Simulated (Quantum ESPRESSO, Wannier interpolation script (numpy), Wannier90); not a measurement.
# Ni: Hall response under strain, part 2 of 2

Aim: follow the Hall conductivities of Ni as the cell is strained.

Quantum ESPRESSO and Wannier90; PBE, plane waves, spinors with spin–orbit coupling; Wannier interpolation.

So far. Step 6 (Interpolation on dense meshes): On the meshes from coarse to fine the spin Hall component z:xy at 100 K reads 1368, 1349 and 1366 (hbar/e) S/cm. The last step changes it by about 1 %, so at the Fermi energy the sum has settled for this model. Step 7 (SCF on spinors, Quantum ESPRESSO): The run ends ferromagnetic, in the typed pattern.

**8. Wannier90**

Level of this step: PBE plane-wave DFT on spinors with spin-orbit coupling, PseudoDojo norm-conserving fully relativistic potentials; Wannier functions (Wannier90).

Wannier90 is run for this member, with no localisation steps.

File w.win:

```
num_wann = 18
num_bands = 38
exclude_bands = 1-8
dis_win_max = 63.04
dis_froz_max = 22.98
dis_num_iter = 40
dis_conv_tol = 1e-7
dis_mix_ratio = 0.8
num_iter = 0
conv_tol = 1e-6
conv_window = 4
num_print_cycles = 50
guiding_centres = true
spinors = true
spn_formatted = true
write_u_matrices = true
begin projections
f=0.000000,0.000000,0.000000:s;p;d
end projections
begin unit_cell_cart
ang
 0.00000000 1.72596705 1.72596705
 1.72596705 0.00000000 1.72596705
 1.72596705 1.72596705 0.00000000
end unit_cell_cart
begin atoms_frac
Ni 0.00000000 0.00000000 0.00000000
end atoms_frac
mp_grid = 7 7 7
begin kpoints
 0.0000000000 0.0000000000 0.0000000000
 0.0000000000 0.0000000000 0.1428571429
 0.0000000000 0.0000000000 0.2857142857
 ... (the rest of the uniform mesh)
end kpoints
```

Launch:

```
> OMP_NUM_THREADS=1 mpirun -n 4 wannier90.x w > wannier90.out
```

The log of the run:

```text
[excerpt: banners, tables of k-points and intermediate centres left out]
                                    SYSTEM
                                    ------
                              Lattice Vectors (Ang)
                    a_1     0.000000   1.725967   1.725967
                    a_2     1.725967   0.000000   1.725967
                    a_3     1.725967   1.725967   0.000000
                   Unit Cell Volume:      10.28318  (Ang^3)
                        Reciprocal-Space Vectors (Ang^-1)
                    b_1    -1.820193   1.820193   1.820193
[...]
 All done: wannier90 exiting
```

Wannier90's subspace iteration was stopped at its cap, which is common practice; the check of the interpolation is the first test of the model.

Read from the output:

| Item | Value |
| --- | --- |
| gauge-invariant spread | 10.29 Å² |
| diagonal spread | 4.40e-5 Å² |
| off-diagonal spread | 9.543 Å² |
| total spread | 19.83 Å² |

Interpolated by postw90 (geninterp) along a path through the zone, the model misses the run's bands near the Fermi energy by 20 meV r.m.s. (195 meV at most).

**9. Interpolation on dense meshes**

The same sums are made on Wannier90's model.

File berry.in:

```
seed = w
model = wannier90
reduce_mesh = true
fermi_energy = 19.97783
temperature = 100
threads = 4
electrons = 10
moments = -0.000 0.000 0.754
meshes = 49 49 49  105 105 105  161 161 161
outer_window = 10.21 63.04
frozen_window = 10.21 22.98
l_leaves_out = 2  # p shells of the metals
broadening = 0.2
plane = -0.5 -0.0 -0.5  1 0 0  0 0 1
plane_points = 61
node_window = 0.2
node_mesh = 14
```

Launch:

```
> python berry.py berry.in
```

The log of the run:

```text
Wannier interpolation of Berry-phase quantities

 bands 38, functions 18, k-points 343 (7 7 7), neighbours 8
 states in the outer window: 22 to 36; frozen: 10 to 12
 subspace: Omega_I = 10.2863 A^2 [...]; least singular value of the projections 2.33e-01; [...]; share on the trial orbitals 0.9734
 total spread 19.8291 A^2
   n      centre (A)                     spread (A^2)
   1    0.0000    0.0000    0.0000     1.8355
   2    0.0000    0.0000    0.0000     1.8282
   3    0.0000    0.0000    0.0000     1.8693
   4    0.0000    0.0000    0.0000     1.8761
   5    0.0000    0.0000    0.0000     1.8693
   6    0.0000    0.0000    0.0000     1.8761
[...]
sums are averaged over 16 operations of the point group (8 with time reversal)
 Fermi level of the model for 10 electrons at 100 K: 19.9998 eV (+22 meV from the typed one)
 model ready after 11 s

 anomalous Hall conductivity at the Fermi level (S/cm)
   mesh            T = 0: yz          zx          xy    |  T: yz          zx          xy       seconds   points summed
   49   49   49          0.0         0.0      2461.8  |         0.0         0.0      2432.8      18.7    117649
  105  105  105          0.0         0.0      2198.2  |         0.0         0.0      2271.9      16.4     98784
  161  161  161          0.0         0.0      2349.9  |         0.0         0.0      2353.0      50.2    321048
 mesh 49 49 49: spin Hall z:xy x:yz y:zx    1387.3    2218.6    2025.1; orbital    1508.5    1483.8    1399.1; Nernst   0.000   0.000   1.339
 mesh 105 105 105: spin Hall z:xy x:yz y:zx    1352.0    2184.7    1998.0; orbital    1522.5    1480.5    1378.1; Nernst   0.000   0.000   0.591
 mesh 161 161 161: spin Hall z:xy x:yz y:zx    1365.7    2188.2    1997.3; orbital    1521.0    1480.8    1383.2; Nernst   0.000   0.000   1.553
 largest part removed by the averaging on the shifted mesh 49 49 49 (noise of model and mesh): ahc 47, shc 77, ohc 62

 at the Fermi level, T = 100 K: states below 10.000, density of states 1.524 /eV a cell
 anomalous Nernst conductivity yz zx xy (A/(m K)):     0.000     0.000     1.553
 plasma energies xx yy zz (eV):    6.970    6.970    6.927
 spin moment of the model (muB):    0.000    0.000    0.651
 orbital moment about the atoms (muB):   0.0000   0.0000   0.0509
 spin Hall conductivity ((hbar/e) S/cm); rows current, columns field
   x         0.0        0.0        0.0
             0.0        0.0     2188.2
             0.0    -1997.3        0.0
   y         0.0        0.0    -2188.2
             0.0        0.0        0.0
          1997.3        0.0        0.0
   z         0.0     1365.7        0.0
         -1365.7        0.0        0.0
             0.0        0.0        0.0
 orbital (atom-centred) Hall conductivity ((hbar/e) S/cm); rows current, columns field
   x         0.0        0.0        0.0
             0.0        0.0     1480.8
             0.0    -1383.2        0.0
   y         0.0        0.0    -1480.8
             0.0        0.0        0.0
          1383.2        0.0        0.0
   z         0.0     1521.0        0.0
         -1521.0        0.0        0.0
             0.0        0.0        0.0
[...]
curvature map on 61 x 61 points: largest |Omega| x y z (A^2)      559.1      886.2      559.5

 touching points of neighbouring bands within 0.2 eV: 26 found (7 s; the search isn't exhaustive)
    k (fractional)              lower band  E-EF (eV)  Chern number
   0.1033   0.1033  -0.2645       11      -0.033 line or unresolved
  -0.1033  -0.1033   0.2645       11      -0.033 line or unresolved
   0.4692   0.4660  -0.0647        8       0.037 line or unresolved
   0.3611   0.3611   0.0000       11      -0.057       +1
   0.4662   0.4691  -0.0648        8       0.037 line or unresolved
  -0.3611  -0.3611   0.0000       11      -0.057       -1
   0.3678   0.3678   0.2645       11      -0.033 line or unresolved
  -0.3678  -0.3678  -0.2645       11      -0.033 line or unresolved
  -0.1033  -0.3678   0.0000       11      -0.033 line or unresolved
  -0.3678  -0.1033   0.0000       11      -0.033 line or unresolved
   0.3632   0.0148   0.3779       10      -0.085 line or unresolved
   0.0148   0.3632   0.3779       10      -0.085 line or unresolved
   0.3678   0.1033   0.0000       11      -0.033 line or unresolved
   0.1033   0.3678   0.0000       11      -0.033 line or unresolved
  -0.0468   0.4532   0.5000        8       0.022       -1
   0.4532  -0.0468   0.5000        8       0.022       -1
   0.3732   0.3732   0.0000       10      -0.033       -2
   0.4656  -0.4698  -0.0042        8       0.037 line or unresolved
  -0.4698   0.4656  -0.0042        8       0.037 line or unresolved
  -0.3732  -0.3732   0.0000       10      -0.033       +2
   0.0468  -0.4532   0.5000        8       0.022       +1
  -0.4532   0.0468   0.5000        8       0.022       +1
   0.3579  -0.0532   0.3047        9      -0.162 line or unresolved
  -0.0532   0.3579   0.3047        9      -0.162 line or unresolved
   0.4706  -0.4649   0.0057        8       0.037 line or unresolved
  -0.4649   0.4706   0.0057        8       0.037 line or unresolved

 done after 106 s
```

It took 1.8 min on 4 threads; peak memory 0.39 GiB.

Counting electrons on the dense mesh moves the Fermi energy by +22 meV from the typed one; the mesh and smearing of the self-consistent run and the miss of the model all enter. All sums of the script use the moved value.

The model follows the run's bands within 1.5 eV of the Fermi energy to 20 meV r.m.s. and 195 meV at worst, inside the 50 and 400 meV that were set as limits.

On the meshes from coarse to fine the Hall conductivity along the spin axis at 100 K reads 2433, 2272 and 2353 S/cm. The last step changes it by about 3 %.

On the meshes from coarse to fine the spin Hall component z:xy at 100 K reads 1387, 1352 and 1366 (hbar/e) S/cm. The last step changes it by about 1 %, so at the Fermi energy the sum has settled for this model.

**10. The other members**

The remaining members follow the same steps, on meshes that follow the cell. Their meshes and the values on the three meshes of the zone sum are listed; a run whose values don't stand shows the reason.

```csv
run,SCF mesh,Wannier mesh,finest sum,net moment (μB),"Hall value where the run is magnetic, else spin Hall, on the three meshes"
axial strain -0.040,10×10×10,7×7×7,154×154×154,0.71,"2350, 2490, 2387"
axial strain +0.080,10×10×10,7×7×7,154×154×154,0.68,"956, 1043, 995"
volume strain -0.030,10×10×10,7×7×7,154×154×154,0.72,"2449, 2260, 2436"
```

**11. The runs together**

| run | Hall conductivity along the spin axis (S/cm) | spin Hall conductivity ((hbar/e) S/cm) | miss along the path near the Fermi energy, r.m.s. (eV) | core-minutes |
| --- | --- | --- | --- | --- |
| unstrained | 2389 | 1366 | 0.0176 | 18 |
| volume strain -0.060 | 2353 | 1366 | 0.0195 | 17 |
| axial strain -0.040 | 2387 | 1360 | 0.0146 | 18 |
| axial strain +0.080 | 995 | 814 | 0.0129 | 18 |
| volume strain -0.030 | 2436 | 1388 | 0.0183 | 17 |

The runs together. The anomalous Hall conductivity by shift of the Fermi energy, zero at the neutral filling:

| shift of the Fermi energy (eV) | unstrained (S/cm) | volume strain -0.060 (S/cm) | axial strain -0.040 (S/cm) | axial strain +0.080 (S/cm) | volume strain -0.030 (S/cm) |
| --- | --- | --- | --- | --- | --- |
| -1.50 | -1451 | -492 | -1675 | -1494 | -1163 |
| -1.35 | -470 | -436 | -1159 | 117 | -456 |
| -1.20 | -723 | -953 | -842 | -450 | -797 |
| -1.05 | -1503 | -1357 | -1474 | -656 | -1398 |
| -0.90 | -2388 | -2938 | -2332 | -1577 | -2480 |
| -0.75 | -2643 | -3076 | -2786 | -1922 | -2791 |
| -0.60 | -765 | -931 | -718 | -1904 | -872 |
| -0.45 | -321 | -361 | -257 | -667 | -337 |
| -0.30 | 56.7 | 76.2 | 160 | -113 | 62 |
| -0.15 | 860 | 938 | 936 | 682 | 859 |
| 0.00 | 2389 | 2353 | 2387 | 995 | 2436 |
| 0.15 | 1342 | 1289 | 1216 | 1084 | 1331 |
| 0.30 | 816 | 850 | 944 | 1033 | 833 |
| 0.45 | 314 | 339 | 350 | 380 | 322 |
| 0.60 | 209 | 213 | 214 | 235 | 211 |
| 0.75 | 151 | 154 | 152 | 173 | 152 |
| 0.90 | 115 | 117 | 114 | 128 | 116 |
| 1.05 | 90.1 | 92.3 | 88.5 | 99.7 | 91.1 |
| 1.20 | 72.7 | 74.7 | 70.5 | 80 | 73.8 |
| 1.35 | 59.8 | 61.8 | 57.7 | 65.9 | 60.9 |
| 1.50 | 49.9 | 52 | 47.9 | 55.2 | 51.2 |

**12. Outcome**

| Quantity | Value |
| --- | --- |
| Hall conductivity along the spin axis, unstrained | 2389 S/cm |
| Hall conductivity along the spin axis, volume strain -0.060 | 2353 S/cm |
| Hall conductivity along the spin axis, axial strain -0.040 | 2387 S/cm |
| Hall conductivity along the spin axis, axial strain +0.080 | 995 S/cm |
| Hall conductivity along the spin axis, volume strain -0.030 | 2436 S/cm |

What this shows: The Hall conductivity along the spin axis spans 59 % of its largest size. The net moments of the self-consistent runs, an atom, are 0.72 μB (unstrained), 0.72 μB (volume strain -0.060), 0.71 μB (axial strain -0.040), 0.68 μB (axial strain +0.080) and 0.72 μB (volume strain -0.030). The last mesh step of the sums reaches 176 S/cm, and differences under that aren't resolved. The core-minutes count the non-self-consistent and interface steps too, which are shown for the first run alone, but not the run along the path. Axial strain changes the main axis by the stated share at fixed volume. Only the intrinsic part is computed; wherever there are carriers, scattering adds side-jump and skew parts of either sign. The typed magnetic state was kept.

[Logs and program files are shortened in this print: banners, set-up blocks, solver, clock and traceback lines can be left out without a mark of their own.]

[Logs are printed without paths, hosts, clocks, repeated set-up lines and the standing remarks that a program may print on its own settings, such as how far it seeks lower states.]

[Hosts, paths, dates, database ids (printed as entryN), source tags and the programs' standing remarks are cut or masked in the printed files.]

[Where a cell is said to come from a database of computed structures, the database is the Materials Project.]

[Lattice constants of own cells that a recipe calls measured were typed without a cited source.]

[This study's Quantum ESPRESSO runs used version 7.5.]
